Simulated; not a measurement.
**Cs2S (Pnma):H_i (+1), local modes and isotope shifts**

Which modes are local to H_i in Cs2S (Pnma), and how do they shift with mass?

Method: plane-wave PAW DFT, LDA; finite-displacement force constants among the atoms nearest to a defect, the others at rest.

## (1) Set-up

The cell holds 49 atoms: 32 Cs, 16 S and 1 H. Cell: a = 14.036 Å, b = 14.036 Å, c = 14.036 Å, α = 108.1°, β = 136.6°, γ = 87.9°. It derives from Cs2S (space group Pnma). Nearest the centre at fractional (0.257, 0.485, 0.478): S38 at 1.22 Å, H49 at 1.35 Å, Cs21 at 2.13 Å, Cs3 at 3.50 Å, Cs1 at 3.51 Å, Cs10 at 3.66 Å, Cs12 at 3.67 Å, S45 at 3.83 Å. The cell carries charge +1.

The cell's shortest repeat is 10.4 Å.

## (2) Vibrational modes, charge +1

Displacing only the atoms next to the defect is far cheaper than the whole cell and serves for modes that stay there; each atom costs up to six self-consistent solves.

The 5 atoms nearest to the defect's light atom are displaced in turn, the others stay at rest.

phon.qp1/input.yaml reads:

```yaml
crystal:
  lattice:
    - [-8.24282101, 5.18628887, 10.1080325]
    - [8.24282101, -5.18628887, 10.1080325]
    - [8.24282101, 5.18628887, -10.1080325]
  atoms:
    - { symbol: Cs, position: [0.01137414686, 0.38913483139, 0.08309373421] }
    - { symbol: Cs, position: [0.03880095468, 0.90043805691, 0.61325568801] }
    - { symbol: Cs, position: [0.55486465491, 0.38909447623, 0.62654701572] }
    - { symbol: Cs, position: [0.53587021362, 0.90041090706, 0.11034430265] }
    - { symbol: Cs, position: [0.45811492843, 0.10053010903, 0.89119090611] }
    - { symbol: Cs, position: [0.46828167095, 0.60612790575, 0.38639953236] }
    - { symbol: Cs, position: [0.959039203, 0.09838117974, 0.38787668275] }
    - { symbol: Cs, position: [0.96007674736, 0.6012460805, 0.88993953256] }
    - { symbol: Cs, position: [0.45546689479, 0.07469391699, 0.35703144083] }
    - { symbol: Cs, position: [0.46846569622, 0.57244902378, 0.8751496201] }
    - { symbol: Cs, position: [0.96630574019, 0.07473836009, 0.86780180748] }
    - { symbol: Cs, position: [0.94609960497, 0.57239668269, 0.35280031422] }
    - { symbol: Cs, position: [0.03409837676, 0.42715045483, 0.64174120357] }
    - { symbol: Cs, position: [0.04233777363, 0.93659510007, 0.14294802006] }
    - { symbol: Cs, position: [0.53334118801, 0.42652750251, 0.142032417] }
    - { symbol: Cs, position: [0.54064704245, 0.93300383545, 0.64086766014] }
    - { symbol: Cs, position: [0.33784377339, 0.14279571598, 0.55637717104] }
    - { symbol: Cs, position: [0.33359825468, 0.64199121919, 0.04889119004] }
    - { symbol: Cs, position: [0.83506118272, 0.14271802582, 0.05347452446] }
    - { symbol: Cs, position: [0.84183367249, 0.64207319102, 0.55722776156] }
    - { symbol: Cs, position: [0.15223746838, 0.36237074522, 0.4588591601] }
    - { symbol: Cs, position: [0.16022733458, 0.85419828379, 0.94267795037] }
    - { symbol: Cs, position: [0.65716619107, 0.35912252894, 0.95071277068] }
    - { symbol: Cs, position: [0.6610897751, 0.86212819073, 0.44973456987] }
    - { symbol: Cs, position: [0.15993458521, 0.21431204915, 0.80597515944] }
    - { symbol: Cs, position: [0.1579954013, 0.71550285655, 0.29673782335] }
    - { symbol: Cs, position: [0.65702321944, 0.21429074932, 0.30311906631] }
    - { symbol: Cs, position: [0.66737308878, 0.71551365897, 0.80606226839] }
    - { symbol: Cs, position: [0.33843497538, 0.29012286986, 0.20042267518] }
    - { symbol: Cs, position: [0.33822766324, 0.78170198321, 0.69221062904] }
    - { symbol: Cs, position: [0.83914117266, 0.28199393315, 0.69156347676] }
    - { symbol: Cs, position: [0.83633944543, 0.79009810537, 0.20251819981] }
    - { symbol: S, position: [0.17864746482, 0.43800693715, 0.00567496452] }
    - { symbol: S, position: [0.18366478547, 0.9324224659, 0.50462200976] }
    - { symbol: S, position: [0.6810417563, 0.43802800554, 0.50806782581] }
    - { symbol: S, position: [0.67653612954, 0.9324108968, -0.00248720077] }
    - { symbol: S, position: [0.31415704683, 0.06509895975, 0.99965920763] }
    - { symbol: S, position: [0.31576253103, 0.55680009808, 0.48955453855] }
    - { symbol: S, position: [0.81786467349, 0.06319290162, 0.49406467356] }
    - { symbol: S, position: [0.81568417289, 0.5683866596, 1.0012125898] }
    - { symbol: S, position: [0.31695868377, 0.32065680249, 0.75865729005] }
    - { symbol: S, position: [0.31537892817, 0.82431283509, 0.2521977629] }
    - { symbol: S, position: [0.81071412322, 0.32052674057, 0.25237695911] }
    - { symbol: S, position: [0.82085552864, 0.82445603026, 0.75772667058] }
    - { symbol: S, position: [0.18534890377, 0.19828829609, 0.26162873058] }
    - { symbol: S, position: [0.18268179228, 0.67429777735, 0.74034172761] }
    - { symbol: S, position: [0.68353404299, 0.18420694514, 0.74922705787] }
    - { symbol: S, position: [0.67739582038, 0.67747505305, 0.24890048351] }
    - { symbol: H, position: [0.29521957992, 0.45720457717, 0.41085676887] }
  host:
    repeats: [1, 1, 1]
    atoms:
      - { symbol: Cs, position: [0.03741268, 0.39768655, 0.11027387] }
      - { symbol: Cs, position: [0.03741268, 0.89768655, 0.61027387] }
      # ... 46 more atoms of the perfect host
total_charge: 1
basis:
  ecutwfc: 340
  xc_grid: 2
hamiltonian:
  xc: lda
kpoints:
  mp_grid: { grid: [1, 1, 1] }
scf:
  occupations: { method: fermi_dirac, width: 0.01 }
  max_iter: 80
output: {}
checkpoint:
  read: "../qp1.relax_smeared.run"
  write: "../phon.qp1.run"
  compress: false
  write_wavefunctions: false
  write_every: 100000
phonons:
  supercell: [1, 1, 1]
  displaced_sites: [0, 2, 20, 37, 48]
```

Launch:

```console
dft run input.yaml --threads 4 --pin off --max-ram 7536MiB --backend cpu --events-out ev --progress --plain --runs-dir out
```

Numbers of over 12 decimals in the logs are rounded to 6 here.

The log of the run:

```text
[... repeated set-up lines and file paths are left out, and long positions are rounded to six places ...]
Warning: basis.ecutwfc = 340 eV is below the records' recommended 420 eV, and the density's cutoff is lower with it unless basis.ecutrho_ratio is high enough to keep the records' density cutoff: compare with a run at a higher cutoff
Engine: dft, x86_64-unknown-linux-gnu
Pseudopotentials: kind: paw
Pseudopotential: Cs, paw, valence charge 9, recommended cutoff 420 eV (normal), Cs.paw
Pseudopotential: S, paw, valence charge 6, recommended cutoff 420 eV (normal), S.paw
Pseudopotential: H, paw, valence charge 1, recommended cutoff 420 eV (normal), H.paw
Functional definition: SPW92
  exchange = slater_x
  correlation = pw_c
Crystal: 49 atoms, lattice volume = 1728.459 Å³
Basis set: ecut = 340 eV, 24601 PW (Γ), exchange–correlation on 180×180×180 points (8 copies of the dense FFT grid, shifted against one another)
Bands: 241, of which v1, the nominal top of the filled ones, is band 192 counted from 1 (191 counted from 0)
Symmetry: 1 space group operations
k-points: 1
Non-local potential: Cs, projectors of the file, l = 0: 3, l = 1: 2, l = 2: 2, l = 3: 2
Non-local potential: S, projectors of the file, l = 0: 2, l = 1: 2, l = 2: 2
Non-local potential: H, projectors of the file, l = 0: 2, l = 1: 1
PAW form: soft (Blöchl's): semilocal exchange-correlation on the pseudo side does not see the compensation charge
PAW frozen core: Cs, regenerated for the run's functional, and the local potential with it (the file was generated under x = pbe(κ = 0.804, μ = 0.219515), c = pbe(β = 0.066725))
PAW frozen core: S, regenerated for the run's functional, and the local potential with it (the file was generated under x = pbe(κ = 0.804, μ = 0.219515), c = pbe(β = 0.066725))
PAW one-centre angular grid: Cs, 194 points (default); XC on 64 Gauss nodes
PAW one-centre angular grid: S, 110 points (default); XC on 64 Gauss nodes
PAW one-centre angular grid: H, 110 points (default); XC on 64 Gauss nodes
Initial density: read from a saved state, or passed on in memory by an earlier SCF of this step, an earlier step, the calling program or the single point that the run made first
Initial wavefunctions: those read from a saved state, or passed on in memory by an earlier step or the calling program
Functional: x = slater, c = lda
iter 1 solved again at ethr=9.36e-12 eV; its pass at ethr=3.10e-3 eV (dr2=3.60e-8 eV) is discarded
SCF iter   1: F=—  HF=-190144.425208 eV  |F-HF|=—  |Δ(HF+E_count)|=         —  Δρ=1.12e-6  dr2=3.60e-8  ethr=9.36e-12  ⟨swp⟩=3.0  Hψ=676  notcnv=0
preconditioner: auto → Resta (q_TF=auto, 2.123 Å⁻¹)  ε∞=3.6  [insulator: Δε(μ)=2.147 eV  Ē_g=9.826 eV  σ=0.010 eV  W_gap=1.00  n_scr=284 (ndim 8)  ℏωp=16.0 eV  f_vac=0.000  D(μ)=0.00/eV (n_scr^D=0)  ε∞_Penn≈3.6]
SCF iter   2: F=—  HF=-190144.425208 eV  |F-HF|=—  |Δ(HF+E_count)|=   2.33e-9  Δρ=6.10e-7  dr2=1.12e-8  ethr=9.36e-12  ⟨swp⟩=2.0  Hψ=286  notcnv=0
SCF iter   3: F=—  HF=-190144.425208 eV  |F-HF|=—  |Δ(HF+E_count)|=  9.90e-10  Δρ=2.25e-7  dr2=1.83e-9  ethr=2.91e-12  ⟨swp⟩=2.0  Hψ=370  notcnv=0
SCF iter   4: F=-190144.425208 eV  HF=-190144.425208 eV  |F-HF|=5.82e-11  |Δ(HF+E_count)|=  8.73e-11  Δρ=4.26e-8  dr2=4.07e-11  ethr=1.00e-12  ⟨swp⟩=3.0  Hψ=1030  notcnv=0
SCF 1 converged in 4 iterations: F = -190144.425208 eV  dr2 = 4.07e-11
[...]
SCF 2 converged in 7 iterations: F = -190144.425202 eV  dr2 = 2.37e-12
[...]
SCF 3 converged in 4 iterations: F = -190144.425204 eV  dr2 = 7.90e-13
[...]
SCF 4 converged in 7 iterations: F = -190144.425200 eV  dr2 = 1.72e-12
[...]
SCF 5 converged in 4 iterations: F = -190144.425205 eV  dr2 = 7.77e-13
[...]
SCF 6 converged in 7 iterations: F = -190144.425205 eV  dr2 = 1.47e-12
[...]
SCF 7 converged in 4 iterations: F = -190144.425201 eV  dr2 = 8.38e-13
[...]
SCF 8 converged in 7 iterations: F = -190144.425200 eV  dr2 = 2.39e-12
[...]
SCF 9 converged in 4 iterations: F = -190144.425203 eV  dr2 = 8.64e-13
[...]
SCF 10 converged in 7 iterations: F = -190144.425200 eV  dr2 = 1.76e-12
[...]
SCF 11 converged in 4 iterations: F = -190144.425199 eV  dr2 = 9.13e-13
[...]
SCF 12 converged in 7 iterations: F = -190144.425199 eV  dr2 = 2.02e-12
[...]
SCF 13 converged in 4 iterations: F = -190144.425198 eV  dr2 = 9.09e-13
[...]
SCF 14 converged in 7 iterations: F = -190144.425150 eV  dr2 = 5.30e-12
[...]
SCF 27 converged in 4 iterations: F = -190144.425202 eV  dr2 = 8.26e-13
[...]
SCF 28 converged in 7 iterations: F = -190144.425199 eV  dr2 = 1.38e-12
[...]
SCF 29 converged in 4 iterations: F = -190144.425206 eV  dr2 = 7.57e-13
[...]
SCF 30 converged in 7 iterations: F = -190144.425205 eV  dr2 = 1.41e-12
[...]
SCF 31 converged in 4 iterations: F = -190144.425201 eV  dr2 = 8.31e-13
SCF converged after 4 iterations
Free energy (F): -190144.425208 eV
Harris-Foulkes:  -190144.425208 eV  (|F-HF|=5.82e-11)
Internal energy: -190144.425208 eV  (E = F + TS)
E sigma→0 (E₀):  -190144.425208 eV
Fermi energy:    6.819014 eV
--- Per-component energies (eV) ---
  E_band       = -1087.205839
  E_kinetic    = 6329.112220
  E_local      = -8017.652417  (includes V_loc(G=0)·N_el)
  E_nonlocal   = 1515.669921
  E_hartree    = 2713.817793
  E_xc         = -7112.561110
  E_vxc        = -5511.952854  (∫ρ·V_xc dr)
  E_paw        = -165994.523428  (= ΣΔE_a)
  E_vpaw       = -830.016407  (= ΣTr[D̂ρ^β])
  E_aug_tail   = -0.001885  (compensation charges beyond the density's cutoff)
  E_ewald      = -19589.395262
  E_core_change = 11.108961  (= ΣΔE_core)
  E_smearing   = -0.000000  (= −TS)
  E_closure    = 0.000000  (closes the sum)
  E_deformation_potential = 13.676452  (in the stress; not in F)
  Σ components = -190144.425208   (vs F -190144.425208, Δ=0.00e0)
--- Forces (eV/Å), atoms counted from 1 ---
  atom   1  Cs    -0.00036222    -0.00083043     0.00081926
  atom   2  Cs     0.00015918     0.00026044    -0.00003626
  atom   3  Cs     0.00035028    -0.00130421     0.00090764
  [... 6 atoms left out ...]
  atom  10  Cs    -0.00027366    -0.00170603     0.00004756
  [... 1 atom left out ...]
  atom  12  Cs     0.00006705     0.00069402    -0.00011417
  [... 8 atoms left out ...]
  atom  21  Cs    -0.00068516     0.00025544     0.00005878
  [... 6 atoms left out ...]
  atom  28  Cs    -0.00019458     0.00059215    -0.00133044
  [... 1 atom left out ...]
  atom  30  Cs     0.00010140     0.00004159    -0.00175703
  [... 7 atoms left out ...]
  atom  38  S      0.00049697     0.00067427    -0.00400544
  [... 6 atoms left out ...]
  atom  45  S      0.00164226    -0.00023080    -0.00287912
  [... 3 atoms left out ...]
  atom  49  H      0.00203890    -0.00021457     0.00309705
  max |Σ_I F_I| component: 1.87e-6 eV/Å
--- Band table (eV) ---
  k-point 0: bands = ["-15.8113", "-15.7465", "-15.6960", "-15.6807", [... 233 left out ...] "10.1681", "10.2021", "10.2286", "10.2313"]
--- Phonons: 30 displaced members + reference (amplitude 0.0025 Å, Σ member SCF iterations 165) ---
  symmetry images taken by strict's conditions (phonons.symmetry_images: auto; settled by no image being taken that strict refuses)
  force constants formed among 5 of 49 sites (Cs 0, Cs 2, Cs 20, S 37, H 48); the other 44 at rest. The modes move the named sites alone.
  the frequencies, the zero-point energy and the sums are of the block with the acoustic sum rule laid on its rows. Row sums over every site: 1.1e-4 eV/Å² at the most
  transpose residual: 1.5e-4 eV/Å²
  largest component of a force at the reference: 4.0e-3 eV/Å on a named site, 3.6e-3 eV/Å on a site at rest
  frequencies among the named sites at Γ of the cell (cm⁻¹): 47.72 48.69 52.19 58.05 60.41 60.44 64.69 70.76 74.98 99.56 112.78 152.25 379.71 469.63 2467.81
  unstable modes among the named sites: 0
  frequencies as built, with no sum rule (cm⁻¹): 47.72 48.69 52.19 58.05 60.41 60.44 64.69 70.76 74.98 99.56 112.78 152.25 379.71 469.63 2467.80
  zero-point energy: 0.261586 eV/cell   skipped modes (ω ≤ 0): 0
  not written: the harmonic force-constant file, the file of eigenvectors (these modes' are written with the force constants), the density of states and the dispersion, which are of every site
```

Wall time 1.8 min (4 threads of Intel Xeon Platinum 8488C (Sapphire Rapids), shared host); peak memory 1.4 GiB.

Frequencies (cm⁻¹): 48, 49, 52, 58, 60, 60, 65, 71, 75, 100, 113, 152, 380, 470, 2468.

The highest modes, neighbours within 0.3 cm⁻¹ together, with the atoms that hold the largest share of the mass-weighted motion:

```tsv
mode (cm⁻¹)	modes	mostly on	share
2468	1	H49	0.97
470	1	H49	1.00
380	1	H49	0.98
152	1	S38	0.89
113	1	S38	0.99
100	1	S38	0.94
75	1	Cs21	0.96
71	1	Cs21	0.81
65	1	3 Cs atoms	1.00
60	2	3 Cs atoms	0.99
58	1	3 Cs atoms	0.94
```

Displacements in the mode at 2468 cm⁻¹, the longest set to 1:

```tsv
atom	x	y	z
H49	0.95	0.00	0.30
S38	-0.03	0.00	-0.01
```

The same force constants with one atom's mass changed (harmonic; one of equivalent atoms and modes; a selection: the three modes with most weight on each atom were tried, and rows pass where the shift fits the atom's share). 0.113 u is the muon, whose zero-point motion makes the harmonic value poor.

```tsv
atom	mass (u)	new mass (u)	mode (cm⁻¹)	with the new mass (cm⁻¹)	old over new
H49	1.008	0.113	2468	7255	0.340
H49	1.008	0.113	470	1398	0.336
H49	1.008	0.113	380	1123	0.338
H49	1.008	2.014	2468	1773	1.392
H49	1.008	2.014	470	333	1.411
H49	1.008	2.014	380	272	1.398
H49	1.008	3.016	2468	1470	1.678
H49	1.008	3.016	470	272	1.723
H49	1.008	3.016	380	225	1.688
S38	32.060	33.968	152	148	1.026
S38	32.060	33.968	113	110	1.029
S38	32.060	33.968	100	97	1.028
```

## (3) What came out

| Quantity | Value |
| --- | --- |
| atoms displaced | 5 |
| highest modes | 2468, 470, 380, 152 cm⁻¹ |
| highest mode lies on | H49, share 0.97 |

The highest mode among the displaced atoms lies at 2468 cm⁻¹, with a share of 0.97 on H49. More than 3 % above the host's highest zone-centre mode (216 cm⁻¹, from a linear-response run of the host's unit cell, which may be at another functional or a lower cutoff, so it is good to some per cent) lie 2468 cm⁻¹ (H49), 470 cm⁻¹ (H49), 380 cm⁻¹ (H49). A mode above the host's spectrum can't spread into the crystal, and holding atoms can only lower the highest mode, so that one is local unless the host has higher modes off the zone centre. In the relaxed cell the nearest neighbours of H49 are S38 at 1.37 Å, Cs3 at 2.98 Å and Cs1 at 2.98 Å. Deuterium moves the 2468 cm⁻¹ mode to 1773 cm⁻¹, a ratio of 1.392 against √2 = 1.414 for a hydrogen on a fixed wall. These values are harmonic: anharmonicity lowers a free stretch of hydrogen by some per cent, and for hydrogen in a short hydrogen bond or a bridge it is much larger. Limits: harmonic modes at zero temperature, the far atoms held, one cell of 49 atoms sampled at the zone centre, and LDA's own bond lengths, which move frequencies by a few per cent.

[Logs are printed without paths, hosts, clocks, repeated set-up lines and the standing remarks that a program may print on its own settings, such as how far it seeks lower states.]

[Hosts, paths, dates, database ids (printed as entryN), source tags and the programs' standing remarks are cut or masked in the printed files.]

[For some hosts the program warned that the k-mesh of the response run may be too coarse for force constants and the static dielectric constant; such warnings are not shown here.]
